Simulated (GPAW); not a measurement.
## Monolayer MgCl2: surface electronic structure

How far below the vacuum do the levels of monolayer MgCl2 lie, and where along the normal do they sit?

Main program and level: GPAW 26.7.0; DFT, PBEsol, PAW datasets of GPAW, plane waves, scalar-relativistic.

## (1) Set-up

Symmetry: P-4m2, No. 115, tetragonal system. Conventional cell: a = 3.933 Å, b = 3.933 Å, c = 5.664 Å, α = 90.00°, β = 90.00°, γ = 90.00°. Cl has 2 Mg at 2.37 Å nearest. Nearest to Mg lie 4 Cl at 2.37 Å. Farther neighbours and most contacts between anions are not listed.

Coordinates:

```cif
data_structure
_symmetry_space_group_name_H-M 'P-4m2'
_symmetry_Int_Tables_number 115
_cell_length_a 3.9335
_cell_length_b 3.9335
_cell_length_c 5.6643
_cell_angle_alpha 90.000
_cell_angle_beta 90.000
_cell_angle_gamma 90.000
_cell_volume 87.64
loop_
_atom_site_label
_atom_site_type_symbol
_atom_site_symmetry_multiplicity
_atom_site_Wyckoff_symbol
_atom_site_fract_x
_atom_site_fract_y
_atom_site_fract_z
_atom_site_occupancy
Cl1 Cl 2 g 0.50000 0.00000 0.76503 1
Mg1 Mg 1 b 0.50000 0.50000 0.00000 1
```

## (2) The crystal that the slab is cut from

The crystal itself, as given and without relaxation, is the reference for what the surface changes.

File run.py:

```python
import json
import numpy as np
from ase import Atoms
from ase.parallel import paropen
from gpaw import GPAW, PW, FermiDirac, Mixer, MixerDif, setup_paths

setup_paths.insert(0, '.')
atoms = Atoms(['Cl', 'Cl', 'Mg'],
              cell=[[3.933483, 0.0, 0.0], [0.0, 3.933483, 0.0], [0.0, 0.0, 5.664335]],
              scaled_positions=[[0.5, 0.0, 0.765026], [0.0, 0.5, 0.234974], [0.5, 0.5, 0.0]],
              pbc=(True, True, True))
params = dict(mode=PW(420),
              xc='PBEsol',
              kpts={'size': (6, 6, 4), 'gamma': True},
              occupations=FermiDirac(0.02),
              nbands=-4,
              maxiter=200,
              txt='gs.txt')
atoms.calc = calc = GPAW(**params)
atoms.get_potential_energy()
ef = calc.get_fermi_level()
nk, ns = len(calc.get_ibz_k_points()), calc.get_number_of_spins()
out = dict(free=atoms.get_potential_energy(force_consistent=True), ef=ef, nel=calc.get_number_of_electrons(), cell=atoms.cell[:], frac=atoms.get_scaled_positions(wrap=False),
           eig=[[calc.get_eigenvalues(k, s) for k in range(nk)] for s in range(ns)], forces=atoms.get_forces(apply_constraint=False))
with paropen('out.json', 'w') as f:
    json.dump(out, f, default=lambda a: a.tolist())
```

Run with:

```console
$ gpaw-setup -f PBEsol Cl > setup.log
$ gpaw-setup -f PBEsol Mg > setup.log
$ OMP_NUM_THREADS=1 mpirun -n 4 gpaw python run.py > run.log
```

Numbers of over 12 decimals in the logs are rounded to 6 here.

The program printed:

```text
__  _  _
 | _ |_)|_||  |
 |__||  | ||/\| - 26.7.0

units:  Angstrom and eV
cores:  4
OpenMP: True

Versions:

Paths:

Git-hashes:

OMP_NUM_THREADS: 1

Environment variables:
  GPAW_CPUPY:          False
  GPAW_DEBUG:          False
  GPAW_MPI_BACKEND:    cgpaw
  GPAW_MPI_OPTIONS:    None
  GPAW_NO_C_EXTENSION: False
  GPAW_NO_GPU_MPI:     False
  GPAW_TRACE:          False
  GPAW_USE_GPUS:       False

Input parameters:
  mode=PW(ecut=420.0),
  kpts=MonkhorstPack(size=(6, 6, 4), gamma=True),
  maxiter=200,
  nbands=-4,
  occupations=Occupations(name='fermi-dirac', width=0.02, fixmagmom=False),
  xc=XC(name='PBEsol')

Diagonalizing LCAO Hamiltonian
Converting LCAO to pw mode
   .---------.
  /|         |
 * |         |
 | |         |
 | |  Cl     |
 | |         |
 |Cl         |
 | .---------.
 |/    Mg   /
 *---------*

Atoms  # Å, Bohr magnetons
|   | symbol |        x |        y |        z |    initial magnetic moments |
|---|--------|----------|----------|----------|-----------------------------|
| 0 |     Cl | 1.966741 | 0.000000 | 4.333364 | ( 0.0000,  0.0000,  0.0000) |
| 1 |     Cl | 0.000000 | 1.966741 | 1.330971 | ( 0.0000,  0.0000,  0.0000) |
| 2 |     Mg | 1.966741 | 1.966741 | 0.000000 | ( 0.0000,  0.0000,  0.0000) |

Unit cell  # Å
| periodic |        x |        y |        z |  lengths |    angles |
|----------|----------|----------|----------|----------|-----------|
|      yes | 3.933483 | 0.000000 | 0.000000 | 3.933483 | 90.000000 |
|      yes | 0.000000 | 3.933483 | 0.000000 | 3.933483 | 90.000000 |
|      yes | 0.000000 | 0.000000 | 5.664335 | 5.664335 | 90.000000 |

Number of symmetries: 8
Symmetry operations  # r_c * U_cc + t_c -> r_c
|   | kind |            matrix            |
|---|------|------------------------------|
| 0 |  E   |  1, 0, 0,  0, 1, 0,  0, 0, 1 |
| 1 |  σ   |  1, 0, 0,  0,-1, 0,  0, 0, 1 |
| 2 |  C2  |  0, 1, 0,  1, 0, 0,  0, 0,-1 |
| 3 |  S4  |  0, 1, 0, -1, 0, 0,  0, 0,-1 |
| 4 |  S4  |  0,-1, 0,  1, 0, 0,  0, 0,-1 |
| 5 |  C2  |  0,-1, 0, -1, 0, 0,  0, 0,-1 |
| 6 |  σ   | -1, 0, 0,  0, 1, 0,  0, 0, 1 |
| 7 |  C2  | -1, 0, 0,  0,-1, 0,  0, 0, 1 |

BZ-sampling:
  Number of BZ points: 144
  Number of IBZ points: 30

  Monkhorst-Pack size: [6, 6, 4]
  Monkhorst-Pack shift: [0.083333, 0.083333, 0.125]

K-points  # in reciprocal-cell coordinates
|     |                                coordinates |     weight |
|-----|--------------------------------------------|------------|
|   0 | (  0.00000000,   0.00000000,   0.00000000) | 0.00694444 |
|   1 | (  0.00000000,   0.00000000,   0.25000000) | 0.01388889 |
|   2 | (  0.00000000,   0.00000000,   0.50000000) | 0.00694444 |
|   3 | (  0.16666667,   0.00000000,   0.00000000) | 0.02777778 |
|   4 | (  0.16666667,   0.00000000,   0.25000000) | 0.05555556 |
|   5 | (  0.16666667,   0.00000000,   0.50000000) | 0.02777778 |
|   6 | (  0.16666667,   0.16666667,   0.00000000) | 0.02777778 |
|   7 | (  0.16666667,   0.16666667,   0.25000000) | 0.05555556 |
|   8 | (  0.16666667,   0.16666667,   0.50000000) | 0.02777778 |
|   9 | (  0.33333333,   0.00000000,   0.00000000) | 0.02777778 |
| ... |                                            |            |
|  29 | (  0.50000000,   0.50000000,   0.50000000) | 0.00694444 |

Plane wave coefficients: 1731
Cutoff: 420.0 eV

Spin-components: 1 (collinear spins)
Bands:           16
Projectors:      15
Spin-degeneracy: 2
Datatype:        complex128

  Storage: CPU
  Wave functions: 13_232_640 bytes (3_308_160 per core)
  Projectors: 18_194_880 bytes (4_548_720 per core)

Parallelization:
  kpt:    4
  domain: 1
  band:   1

Density:
  Valence electrons: 24.0
  Components: 1
  Grid points: [20 20 27]
  Charge: 0.0  # |e|

Potential:
  Grid points: [20 20 27]

species:
  Cl:
    name:    Chlorine
    Z:       17.0
    valence: 7
    core:    10
    charge:  0.0  # [|e|]
    compensation charges:
      type: gauss
      rc: 0.25  # [Å]
      lmax: 2
    cutoffs:
      filter: 1.40  # [Å]
      core: 1.49  # [Å]
    projectors
    | kind |    occ | energy [eV] | rcut [Å] |
    |------|--------|-------------|----------|
    |   3s |  2.000 |     -20.615 |    0.794 |
    |   3p |  5.000 |      -8.561 |    0.794 |
    |    s |        |       6.597 |    0.794 |
    |    p |        |      18.651 |    0.794 |
    |    d |        |       0.000 |    0.794 |

    Using partial waves for Cl as LCAO basis

  Mg:
    name:    Magnesium
    Z:       12.0
    valence: 10
    core:    2
    charge:  0.0  # [|e|]
    compensation charges:
      type: gauss
      rc: 0.33  # [Å]
      lmax: 2
    cutoffs:
      filter: 1.86  # [Å]
      core: 0.54  # [Å]
    projectors
    | kind |    occ | energy [eV] | rcut [Å] |
    |------|--------|-------------|----------|
    |   2s |  2.000 |     -79.588 |    1.090 |
    |   3s |  2.000 |      -4.679 |    1.090 |
    |   2p |  6.000 |     -46.550 |    1.085 |
    |   3p |  0.000 |      -1.306 |    1.085 |
    |    d |        |       0.000 |    1.037 |

    Using partial waves for Mg as LCAO basis

Reference energy: -30509.893710  # eV

eigensolver:
  PPCG
  Converge bands: occupied
  niter=2

density mixing:
  MSR1-Mixer
  Pratt-step length: 0.05
  Maximum mixing coefficient: 0.75
  Old densities: 10
  SVD Regularization: 0.005
  Good broyden scale: 1.0
  Trust region scale: 1.0
  Backstep threshold: 4.0
  History deletion threshold: 6.0
  Fourier metric: weight=20.0, sigma=0.015

occupation numbers:
  Fermi-Dirac:
    width: 0.0200  # eV

poisson solver:
  ecut: 3360.0  # eV

xc functional:
  name: PBEsol with 2 nearest neighbor stencil

Initialization done in: 1.380 s

convergence criteria:
- Maximum [total energy] change in last 3 cyles: 0.0005 eV / valence electron
- Maximum integral of absolute [dens]ity change: 0.0001 electrons / valence electron
- Maximum integral of absolute [eigenst]ate change: 4e-08 eV^2 / valence electron
maximum number of iterations: 200

SCF iterations
|iter     |     time |      energy | eigst |  dens |
|---------|----------|-------------|-------|-------|
|iter:   1|       0s |  -11.246143 | -0.26 |       |
|iter:   2|       1s |  -11.185470 | -1.58 | -1.21 |
|iter:   3|       1s |  -10.935958 | -1.13 | -1.25 |
|iter:   4|       1s |  -10.911517 | -1.89 | -1.69 |
|iter:   5|       1s |  -10.913441 | -3.40 | -2.08 |
|iter:   6|       2s |  -10.914185c| -3.83 | -2.47 |
|iter:   7|       2s |  -10.914200c| -5.10 | -3.35 |
|iter:   8|       2s |  -10.914201c| -6.21 | -3.94 |
|iter:   9|       2s |  -10.914201c| -7.12 | -4.59c|
|iter:  10|       2s |  -10.914201c| -7.72c| -5.34c|

Converged in 10 steps
SCF loop duration: 2.354 s (0.235 s/step)
Energy contributions relative to reference atoms: (reference = -30509.893710)

Energy contributions:
  Kinetic:           8.189994
  Coulomb:          -8.251003
  Zero:             -0.047171
  External:          0.000000
  Xc:              -10.806021
  Entropy:          -0.000000
  Spinorbit:         0.000000
  ----------------------------
  Free energy:     -10.914201
  Extrapolated:    -10.914201

dipole moment: (-14.731974, -14.731974, -8.129931)  # |e|*Ang

Fermi level: 0.796
Eigenvalues  # (at kpt = [0.000, 0.000, 0.000])
| band index |      eig [eV] | occ [0-2] |
|------------|---------------|-----------|
|          0 |       -74.483 |     2.000 |
|        ... |               |           |
|          4 |       -14.282 |     2.000 |
|          5 |       -13.819 |     2.000 |
|          6 |        -3.295 |     2.000 |
|          7 |        -2.567 |     2.000 |
|          8 |        -2.567 |     2.000 |
|          9 |        -1.566 |     2.000 |
|         10 |        -1.308 |     2.000 |
|         11 |        -1.308 |     2.000 |
|         12 |         3.516 |     0.000 |
|         13 |         5.038 |     0.000 |
|         14 |         7.252 |     0.000 |
|         15 |         9.358 |     0.000 |

Gap: 4.778 eV
Transition (v -> c):
  (s=0, k=20, n=11, [0.50, 0.00, 0.50]) -> (s=0, k=0, n=12, [0.00, 0.00, 0.00])
Direct/indirect transitions are different
Direct gap: 4.824 eV
Transition at: (s=0, k=0, n=11, [0.00, 0.00, 0.00])

Forces  # eV/Ang
|       x |       y |        z |
|---------|---------|----------|
| 0.00000 | 0.00000 |  0.10085 |  # Cl   0
| 0.00000 | 0.00000 | -0.10085 |  # Cl   1
| 0.00000 | 0.00000 |  0.00000 |  # Mg   2

Force computation time: 0.031  # s
```

Wall time 5.5 s (4 MPI ranks of Intel Xeon Platinum 8488C (Sapphire Rapids), shared host); 21 s of CPU time.

This step gave:

```
free energy       : -10.91 eV
Fermi energy      : 0.7959 eV
gap on the k-mesh : 4.778 eV
```

At this level the gap is 4.78 eV on the k-mesh of the self-consistent run, which can miss the band edges.

(Continued in part 2 of 4.)

[Logs are printed without paths, hosts, clocks, repeated set-up lines and the standing remarks that a program may print on its own settings, such as how far it seeks lower states.]

[Hosts, paths, dates, database ids (printed as entryN), source tags and the programs' standing remarks are cut or masked in the printed files.]

[Maps of the electrostatic potential energy from the unnamed code leave out the sawtooth potential of an applied field or a dipole correction, so their vacuum need not be flat; work functions include it.]
